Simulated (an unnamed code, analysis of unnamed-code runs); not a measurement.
**Charge state 0 of V_S (site 2) in SrAl2S4 (Cccm)**

How does the lattice of SrAl2S4 (Cccm) respond to V_S (site 2) at charge 0, and which states lie at the filling edge? The model is a cell of 84 host atoms with 1 S taken out.

Main program and level: unnamed code; plane-wave PAW DFT, PBEsol; relaxation and single points of a defect supercell.

### 1. Set-up

The cell holds 83 atoms: 12 Sr, 24 Al and 47 S. Cell: a = 15.733 Å, b = 11.937 Å, c = 10.415 Å, α = 90.0°, β = 90.0°, γ = 78.5°. It derives from SrAl2S4 (space group Cccm). Nearest the centre at fractional (0.500, 0.250, 0.835): Al15 at 2.27 Å, Al21 at 2.27 Å, Sr10 at 3.11 Å, Sr9 at 3.11 Å, S69 at 3.44 Å, S75 at 3.45 Å, S77 at 3.45 Å, S46 at 3.75 Å.

Screening for the image-charge correction: ε∞ = (5.15, 4.65, 4.64), ε0 = (9.32, 8.46, 7.92), from a response run on this crystal (DFPT, PBEsol) at that run's own cell.

The cell's shortest repeat is 10.4 Å.

### 2. Relaxing the atoms, PBEsol

Random displacements of about 0.08 Å break the site symmetry at the start, so that the relaxation can reach a distorted minimum if there is one. Forces are taken at the zone centre alone.

Input file q0.relax_smeared/input.yaml:

```yaml
crystal:
  lattice:
    - [11.83417126, 10.36681709, 0.0]
    - [-5.91708563, 10.36681709, 0.0]
    - [0.0, 0.0, 10.41477452]
  atoms:
    - { symbol: Sr, position: [0.16666667, 0.33333333, 0.25] }
    - { symbol: Sr, position: [0.16666667, 0.83333333, 0.25] }
    - { symbol: Sr, position: [0.5, 0.0, 0.25] }
    - { symbol: Sr, position: [0.5, 0.5, 0.25] }
    - { symbol: Sr, position: [0.83333333, 0.16666667, 0.25] }
    - { symbol: Sr, position: [0.83333333, 0.66666667, 0.25] }
    - { symbol: Sr, position: [0.16666667, 0.33333333, 0.75] }
    - { symbol: Sr, position: [0.16666667, 0.83333333, 0.75] }
    - { symbol: Sr, position: [0.5, 0.0, 0.75] }
    - { symbol: Sr, position: [0.5, 0.5, 0.75] }
    - { symbol: Sr, position: [0.83333333, 0.16666667, 0.75] }
    - { symbol: Sr, position: [0.83333333, 0.66666667, 0.75] }
    - { symbol: Al, position: [0.07987579, 0.15854729, 0.0] }
    - { symbol: Al, position: [0.07987579, 0.65854729, 0.0] }
    - { symbol: Al, position: [0.41320912, 0.32521395, 0.0] }
    - { symbol: Al, position: [0.41320912, 0.82521395, 0.0] }
    - { symbol: Al, position: [0.74654245, 0.49188062, 0.0] }
    - { symbol: Al, position: [0.74654245, 0.99188062, 0.0] }
    - { symbol: Al, position: [0.25345755, 0.00811938, 0.0] }
    - { symbol: Al, position: [0.25345755, 0.50811938, 0.0] }
    - { symbol: Al, position: [0.58679088, 0.17478605, 0.0] }
    - { symbol: Al, position: [0.58679088, 0.67478605, 0.0] }
    - { symbol: Al, position: [0.92012421, 0.34145271, 0.0] }
    - { symbol: Al, position: [0.92012421, 0.84145271, 0.0] }
    - { symbol: Al, position: [0.07907293, 0.15935015, 0.5] }
    - { symbol: Al, position: [0.07907293, 0.65935015, 0.5] }
    - { symbol: Al, position: [0.41240626, 0.32601681, 0.5] }
    - { symbol: Al, position: [0.41240626, 0.82601681, 0.5] }
    - { symbol: Al, position: [0.74573959, 0.49268348, 0.5] }
    - { symbol: Al, position: [0.74573959, 0.99268348, 0.5] }
    - { symbol: Al, position: [0.25426041, 0.00731652, 0.5] }
    - { symbol: Al, position: [0.25426041, 0.50731652, 0.5] }
    - { symbol: Al, position: [0.58759374, 0.17398319, 0.5] }
    - { symbol: Al, position: [0.58759374, 0.67398319, 0.5] }
    - { symbol: Al, position: [0.92092707, 0.34064985, 0.5] }
    - { symbol: Al, position: [0.92092707, 0.84064985, 0.5] }
    - { symbol: S, position: [0.06071144, 0.35399188, 0.0] }
    - { symbol: S, position: [0.06071144, 0.85399188, 0.0] }
    - { symbol: S, position: [0.39404478, 0.02065854, 0.0] }
    - { symbol: S, position: [0.39404478, 0.52065854, 0.0] }
    - { symbol: S, position: [0.72737811, 0.18732521, 0.0] }
    - { symbol: S, position: [0.72737811, 0.68732521, 0.0] }
    - { symbol: S, position: [0.27262189, 0.31267479, 0.0] }
    - { symbol: S, position: [0.27262189, 0.81267479, 0.0] }
    - { symbol: S, position: [0.60595522, 0.47934146, 0.0] }
    - { symbol: S, position: [0.60595522, 0.97934146, 0.0] }
    - { symbol: S, position: [0.93928856, 0.14600812, 0.0] }
    - { symbol: S, position: [0.93928856, 0.64600812, 0.0] }
    - { symbol: S, position: [0.21575744, 0.19894588, 0.5] }
    - { symbol: S, position: [0.21575744, 0.69894588, 0.5] }
    - { symbol: S, position: [0.54909077, 0.36561255, 0.5] }
    - { symbol: S, position: [0.54909077, 0.86561255, 0.5] }
    - { symbol: S, position: [0.8824241, 0.03227922, 0.5] }
    - { symbol: S, position: [0.8824241, 0.53227922, 0.5] }
    - { symbol: S, position: [0.1175759, 0.46772078, 0.5] }
    - { symbol: S, position: [0.1175759, 0.96772078, 0.5] }
    - { symbol: S, position: [0.45090923, 0.13438745, 0.5] }
    - { symbol: S, position: [0.45090923, 0.63438745, 0.5] }
    - { symbol: S, position: [0.78424256, 0.30105412, 0.5] }
    - { symbol: S, position: [0.78424256, 0.80105412, 0.5] }
    - { symbol: S, position: [0.0, 0.25, 0.33486192] }
    - { symbol: S, position: [0.0, 0.75, 0.33486192] }
    - { symbol: S, position: [0.33333333, 0.41666667, 0.33486192] }
    - { symbol: S, position: [0.33333333, 0.91666667, 0.33486192] }
    - { symbol: S, position: [0.66666667, 0.08333333, 0.33486192] }
    - { symbol: S, position: [0.66666667, 0.58333333, 0.33486192] }
    - { symbol: S, position: [0.16666667, 0.08333333, 0.16513808] }
    - { symbol: S, position: [0.16666667, 0.58333333, 0.16513808] }
    - { symbol: S, position: [0.5, 0.25, 0.16513808] }
    - { symbol: S, position: [0.5, 0.75, 0.16513808] }
    - { symbol: S, position: [0.83333333, 0.41666667, 0.16513808] }
    - { symbol: S, position: [0.83333333, 0.91666667, 0.16513808] }
    - { symbol: S, position: [0.0, 0.25, 0.66513808] }
    - { symbol: S, position: [0.0, 0.75, 0.66513808] }
    - { symbol: S, position: [0.33333333, 0.41666667, 0.66513808] }
    - { symbol: S, position: [0.33333333, 0.91666667, 0.66513808] }
    - { symbol: S, position: [0.66666667, 0.08333333, 0.66513808] }
    - { symbol: S, position: [0.66666667, 0.58333333, 0.66513808] }
    - { symbol: S, position: [0.16666667, 0.08333333, 0.83486192] }
    - { symbol: S, position: [0.16666667, 0.58333333, 0.83486192] }
    - { symbol: S, position: [0.5, 0.25, 0.83486192] }
    - { symbol: S, position: [0.5, 0.75, 0.83486192] }
    - { symbol: S, position: [0.83333333, 0.41666667, 0.83486192] }
    - { symbol: S, position: [0.83333333, 0.91666667, 0.83486192] }
  supercell: [1, 1, 1]
  defects: [{ vacancy: 80 }]
basis:
  ecutwfc: 420
  xc_grid: 2
hamiltonian:
  xc: pbesol
kpoints:
  mp_grid: { grid: [1, 1, 1] }
scf:
  occupations: { method: fermi_dirac, width: 0.01 }
  max_iter: 60
output:
  forces: true
  charged_corrections: { epsilon: [5.15, 4.65, 4.64], static_epsilon: [9.32, 8.46, 7.92] }
relax:
  f_tol: 0.01
  max_steps: 80
  random_displacement: { amplitude: 0.08, seed: 8 }
checkpoint:
  write: "../q0.relax_smeared.run"
  compress: false
  write_wavefunctions: true
  write_every: 100000
```

Launch:

```sh
$ dft run input.yaml --threads 4 --pin off --max-ram 7536MiB --backend cpu --events-out ev --progress --plain --runs-dir out
```

Numbers of over 12 decimals in the logs are rounded to 6 here.

What it wrote:

```text
[... repeated set-up lines and file paths are left out, and long positions are rounded to six places ...]
Engine: dft, x86_64-unknown-linux-gnu
Pseudopotentials: kind: paw
Pseudopotential: Sr, paw, valence charge 10, recommended cutoff 420 eV (normal), Sr.paw
Pseudopotential: Al, paw, valence charge 3, recommended cutoff 420 eV (normal), Al.paw
Pseudopotential: S, paw, valence charge 6, recommended cutoff 420 eV (normal), S.paw
Functional definition: PBEsol
  exchange = pbesol_x
  correlation = pbesol_c
Crystal: 83 atoms, lattice volume = 1916.569 Å³
Basis set: ecut = 420 eV, 37457 PW (Γ), exchange–correlation on 216×160×144 points (8 copies of the dense FFT grid, shifted against one another)
Bands: 320, of which v1, the nominal top of the filled ones, is band 237 counted from 1 (236 counted from 0)
Symmetry: 1 space group operations
k-points: 1
Non-local potential: Sr, projectors of the file, l = 0: 3, l = 1: 2, l = 2: 2
Non-local potential: Al, projectors of the file, l = 0: 2, l = 1: 2, l = 2: 1
Non-local potential: S, projectors of the file, l = 0: 2, l = 1: 2, l = 2: 2
PAW form: soft (Blöchl's): semilocal exchange-correlation on the pseudo side does not see the compensation charge
PAW frozen core: Sr, regenerated for the run's functional, and the local potential with it (the file was generated under x = pbe(κ = 0.804, μ = 0.219515), c = pbe(β = 0.066725))
PAW frozen core: Al, regenerated for the run's functional, and the local potential with it (the file was generated under x = pbe(κ = 0.804, μ = 0.219515), c = pbe(β = 0.066725))
PAW frozen core: S, regenerated for the run's functional, and the local potential with it (the file was generated under x = pbe(κ = 0.804, μ = 0.219515), c = pbe(β = 0.066725))
PAW one-centre angular grid: Sr, 110 points (default); XC on 64 Gauss nodes
PAW one-centre angular grid: Al, 110 points (default); XC on 64 Gauss nodes
PAW one-centre angular grid: S, 110 points (default); XC on 64 Gauss nodes
Initial density: superposition of atomic densities (neutral atoms: chi_scale 0, normalization atom), corrected by the library's trained network
Initial wavefunctions: pseudopotential atomic-orbital guess
Functional: x = pbesol(κ = 0.804, μ = 0.123457), c = pbesol(β = 0.046)
SCF iter   1: F=—  HF=-96202.920962 eV  |F-HF|=—  |Δ(HF+E_count)|=         —  Δρ=3.46e-3  dr2=4.74e-1  ethr=1.77e-3  ⟨swp⟩=8.0  Hψ=1709  notcnv=0  defer=52
preconditioner: auto → Resta (q_TF=auto, 2.162 Å⁻¹)  ε∞=3.5  [insulator: Δε(μ)=2.101 eV  Ē_g=11.275 eV  σ=0.010 eV  W_gap=1.00  n_scr=328 (ndim 8)  ℏωp=18.0 eV  f_vac=0.037  D(μ)=0.00/eV (n_scr^D=0)  ε∞_Penn≈3.5]
SCF iter   2: F=—  HF=-96202.807603 eV  |F-HF|=—  |Δ(HF+E_count)|=   1.13e-1  Δρ=1.40e-3  dr2=6.75e-2  ethr=9.99e-5  ⟨swp⟩=3.0  Hψ=483  notcnv=0  defer=79
SCF iter   3: F=—  HF=-96202.799059 eV  |F-HF|=—  |Δ(HF+E_count)|=   8.54e-3  Δρ=4.44e-4  dr2=5.85e-3  ethr=1.42e-5  ⟨swp⟩=3.0  Hψ=369  notcnv=0  defer=79
SCF iter   4: F=—  HF=-96202.799508 eV  |F-HF|=—  |Δ(HF+E_count)|=   4.49e-4  Δρ=1.03e-4  dr2=4.05e-4  ethr=1.24e-6  ⟨swp⟩=2.0  Hψ=469  notcnv=0  defer=79
SCF iter   5: F=—  HF=-96202.800579 eV  |F-HF|=—  |Δ(HF+E_count)|=   1.07e-3  Δρ=3.45e-5  dr2=4.86e-5  ethr=8.54e-8  ⟨swp⟩=2.0  Hψ=425  notcnv=0  defer=79
SCF iter   6: F=—  HF=-96202.800598 eV  |F-HF|=—  |Δ(HF+E_count)|=   1.88e-5  Δρ=1.08e-5  dr2=5.79e-6  ethr=1.02e-8  ⟨swp⟩=2.0  Hψ=465  notcnv=0  defer=79
SCF iter   7: F=-96202.800602 eV  HF=-96202.800602 eV  |F-HF|=8.99e-8  |Δ(HF+E_count)|=   3.39e-6  Δρ=3.74e-6  dr2=6.55e-7  ethr=5.27e-10  ⟨swp⟩=5.0  Hψ=1024  notcnv=0
SCF 1 converged in 7 iterations: F = -96202.800602 eV  dr2 = 6.55e-7
  greatest PAW one-centre occupation: 0.986 electrons in one spin orbital (limit 2), on the Sr atom at site 8 (counted from 0), in its partial waves of l = 0
relax step   1: F+E_penalty+E_count = -96202.80060168 eV  Δ(F+E_penalty+E_count) = +0.000e0 eV  max|allowed force component| = 2.276e0 eV/Å  Δτ_max = 0.0000 Å  (7 SCF iters, dr2 threshold 2.50e-6 eV, accepted)
[... the SCF cycles and remarks between the steps are left out from here to the last step ...]
relax step   2: F+E_penalty+E_count = -96204.91862553 eV  Δ(F+E_penalty+E_count) = -2.118e0 eV  max|allowed force component| = 6.555e-1 eV/Å  Δτ_max = 0.1949 Å  (6 SCF iters, dr2 threshold 1.00e-4 eV, accepted)
relax step   3: F+E_penalty+E_count = -96205.05394055 eV  Δ(F+E_penalty+E_count) = -1.353e-1 eV  max|allowed force component| = 4.450e-1 eV/Å  Δτ_max = 0.2000 Å  (6 SCF iters, dr2 threshold 2.69e-5 eV, accepted)
relax step   4: F+E_penalty+E_count = -96205.29971703 eV  Δ(F+E_penalty+E_count) = -2.458e-1 eV  max|allowed force component| = 1.149e-1 eV/Å  Δτ_max = 0.1410 Å  (5 SCF iters, dr2 threshold 1.64e-5 eV, accepted)
relax step   5: F+E_penalty+E_count = -96205.30623780 eV  Δ(F+E_penalty+E_count) = -6.521e-3 eV  max|allowed force component| = 3.066e-2 eV/Å  Δτ_max = 0.0245 Å  (5 SCF iters, dr2 threshold 8.79e-7 eV, accepted)
SCF iter   1: F=—  HF=-96205.304590 eV  |F-HF|=—  |Δ(HF+E_count)|=         —  Δρ=1.82e-4  dr2=6.78e-4  ethr=1.47e-6  ⟨swp⟩=6.0  Hψ=850  notcnv=0  defer=78
SCF iter   2: F=—  HF=-96205.304516 eV  |F-HF|=—  |Δ(HF+E_count)|=   7.42e-5  Δρ=9.72e-5  dr2=1.71e-4  ethr=1.43e-7  ⟨swp⟩=3.0  Hψ=587  notcnv=0  defer=78
SCF iter   3: F=—  HF=-96205.304473 eV  |F-HF|=—  |Δ(HF+E_count)|=   4.35e-5  Δρ=1.71e-5  dr2=7.64e-6  ethr=3.62e-8  ⟨swp⟩=2.0  Hψ=467  notcnv=0  defer=78
SCF iter   4: F=—  HF=-96205.306894 eV  |F-HF|=—  |Δ(HF+E_count)|=   2.42e-3  Δρ=4.93e-6  dr2=5.62e-7  ethr=1.61e-9  ⟨swp⟩=2.0  Hψ=431  notcnv=0  defer=78
SCF iter   5: F=-96205.306894 eV  HF=-96205.306894 eV  |F-HF|=7.13e-10  |Δ(HF+E_count)|=   1.08e-7  Δρ=1.42e-6  dr2=6.94e-8  ethr=2.11e-11  ⟨swp⟩=5.0  Hψ=1025  notcnv=0
SCF 6 converged in 5 iterations: F = -96205.306894 eV  dr2 = 6.94e-8
relax step   6: F+E_penalty+E_count = -96205.30689419 eV  Δ(F+E_penalty+E_count) = -6.564e-4 eV  max|allowed force component| = 9.393e-3 eV/Å  Δτ_max = 0.0089 Å  (5 SCF iters, accepted)
NSCF: frozen V_eff on 1 k-points
the band table was solved once a step of the walk had ended and its energy, with any forces and stress, was formed, with the checks that follow a solve (1478 applications of the Hamiltonian). They found nothing against the state; [...]
SCF converged after 5 iterations
Free energy (F): -96205.306894 eV
Harris-Foulkes:  -96205.306894 eV  (|F-HF|=7.13e-10)
Internal energy: -96205.306894 eV  (E = F + TS)
E sigma→0 (E₀):  -96205.306894 eV
Fermi energy:    6.626154 eV
--- Per-component energies (eV) ---
  E_band       = -1509.126489
  E_kinetic    = 8565.281199
  E_local      = -15577.335902  (includes V_loc(G=0)·N_el)
  E_nonlocal   = 4023.715029
  E_hartree    = 4542.806959
  E_xc         = -7553.332756
  E_vxc        = -6783.548215  (∫ρ·V_xc dr)
  E_paw        = -70106.497963  (= ΣΔE_a)
  E_vpaw       = -822.851852  (= ΣTr[D̂ρ^β])
  E_aug_tail   = 0.000000  (compensation charges beyond the density's cutoff)
  E_ewald      = -20104.926583
  E_core_change = 4.983123  (= ΣΔE_core)
  E_smearing   = -0.000000  (= −TS)
  E_closure    = 0.000000  (closes the sum)
  Σ components = -96205.306894   (vs F -96205.306894, Δ=0.00e0)
--- Forces (eV/Å), atoms counted from 1 ---
  atom   1  Sr    -0.00219952    -0.00120870     0.00142563
  atom   2  Sr    -0.00015890     0.00055783    -0.00066986
  [... 6 atoms left out ...]
  atom   9  Sr     0.00150220    -0.00449490    -0.00091581
  atom  10  Sr    -0.00093619     0.00271045    -0.00020470
  [... 4 atoms left out ...]
  atom  15  Al     0.00932117    -0.00157549     0.00124993
  [... 5 atoms left out ...]
  atom  21  Al    -0.00939265     0.00070186     0.00184405
  [... 5 atoms left out ...]
  atom  27  Al    -0.00100605    -0.00092675    -0.00178119
  [... 12 atoms left out ...]
  atom  40  S      0.00006721    -0.00130454    -0.00006157
  [... 5 atoms left out ...]
  atom  46  S     -0.00048754     0.00080239    -0.00042626
  [... 22 atoms left out ...]
  atom  69  S      0.00027556     0.00026837    -0.00108916
  [... 5 atoms left out ...]
  atom  75  S      0.00128040    -0.00050435     0.00045985
  [... 1 atom left out ...]
  atom  77  S     -0.00050333    -0.00025281    -0.00070857
  [... 6 atoms left out ...]
  max |Σ_I F_I| component: 3.62e-5 eV/Å
--- Band table (eV) ---
  k-point 0: bands = ["-29.2640", "-29.2635", "-29.1831", "-29.1821", [... 312 left out ...] "10.6305", "10.6449", "10.6527", "10.6854"]
--- Relaxed structure (6 steps of the walk, 6 accepted, 0 SCFs on fresh bases) ---
  F+E_penalty+E_count = -96205.30689419 eV   max|allowed force component| = 9.393e-3 eV/Å
  atoms:
    - { symbol: Sr, position: [0.168943, 0.332331, 0.248644] }
    - { symbol: Sr, position: [0.166793, 0.832722, 0.249828] }
    [... 6 atoms left out ...]
    - { symbol: Sr, position: [0.501521, -0.005958, 0.749799] }
    - { symbol: Sr, position: [0.497695, 0.507203, 0.749807] }
    [... 4 atoms left out ...]
    - { symbol: Al, position: [0.422776, 0.316603, -0.007476] }
    [... 5 atoms left out ...]
    - { symbol: Al, position: [0.576462, 0.184596, -0.007493] }
    [... 5 atoms left out ...]
    - { symbol: Al, position: [0.412401, 0.326868, 0.502000] }
    [... 12 atoms left out ...]
    - { symbol: S, position: [0.397666, 0.516466, -0.003848] }
    [... 5 atoms left out ...]
    - { symbol: S, position: [0.601539, 0.984726, -0.003852] }
    [... 22 atoms left out ...]
    - { symbol: S, position: [0.499616, 0.250594, 0.175583] }
    [... 5 atoms left out ...]
    - { symbol: S, position: [0.334511, 0.416373, 0.668671] }
    [... 1 atom left out ...]
    - { symbol: S, position: [0.664700, 0.084894, 0.668658] }
    [... 6 atoms left out ...]
```

Run time: 32 s. Hardware: 4 threads of Intel Xeon 6975P-C (Granite Rapids), shared host; peak memory 2.1 GiB.

The steps of the relaxation:

| step | energy less that of the first step (eV) | largest force component (eV/Å) |
| --- | --- | --- |
| 1 | 0.0000 | 2.2764 |
| 2 | -2.1180 | 0.6555 |
| 3 | -2.2533 | 0.4450 |
| 4 | -2.4991 | 0.1149 |
| 5 | -2.5056 | 0.0307 |
| 6 | -2.5063 | 0.0094 |

The atoms that moved most (Å, from the sites as typed, ahead of the random displacement, the mean shift of all atoms taken out):

| atom | dx | dy | dz | length |
| --- | --- | --- | --- | --- |
| Al21 | -0.172 | -0.007 | -0.077 | 0.189 |
| Al15 | 0.172 | 0.008 | -0.077 | 0.189 |
| S69 | 0.000 | 0.000 | 0.110 | 0.110 |
| S43 | 0.095 | 0.017 | -0.038 | 0.104 |
| S41 | -0.095 | -0.017 | -0.039 | 0.104 |
| S46 | -0.076 | 0.008 | -0.039 | 0.086 |
| S40 | 0.076 | -0.008 | -0.039 | 0.086 |
| Sr10 | -0.062 | 0.049 | -0.001 | 0.079 |

The largest force component ends at 0.0094 eV/Å, within the tolerance of 0.01 eV/Å. The energy fell by 2.51 eV, counted from the randomly displaced start.

Neighbours of the ideal centre at the end:

| atom | distance (Å) |
| --- | --- |
| Al21 | 2.092 |
| Al15 | 2.102 |
| Sr9 | 3.177 |
| Sr10 | 3.189 |
| S77 | 3.400 |
| S75 | 3.414 |
| S69 | 3.549 |
| S46 | 3.658 |
| S40 | 3.673 |

(Part 1 of 2 ends here.)

[Logs are printed without paths, hosts, clocks, repeated set-up lines and the standing remarks that a program may print on its own settings, such as how far it seeks lower states.]

[Hosts, paths, dates, database ids (printed as entryN), source tags and the programs' standing remarks are cut or masked in the printed files.]

[A defect's name tells the site on which it was built; relaxed atoms can leave that site.]

[For some hosts the program warned that the k-mesh of the response run may be too coarse for force constants and the static dielectric constant; such warnings are not shown here.]
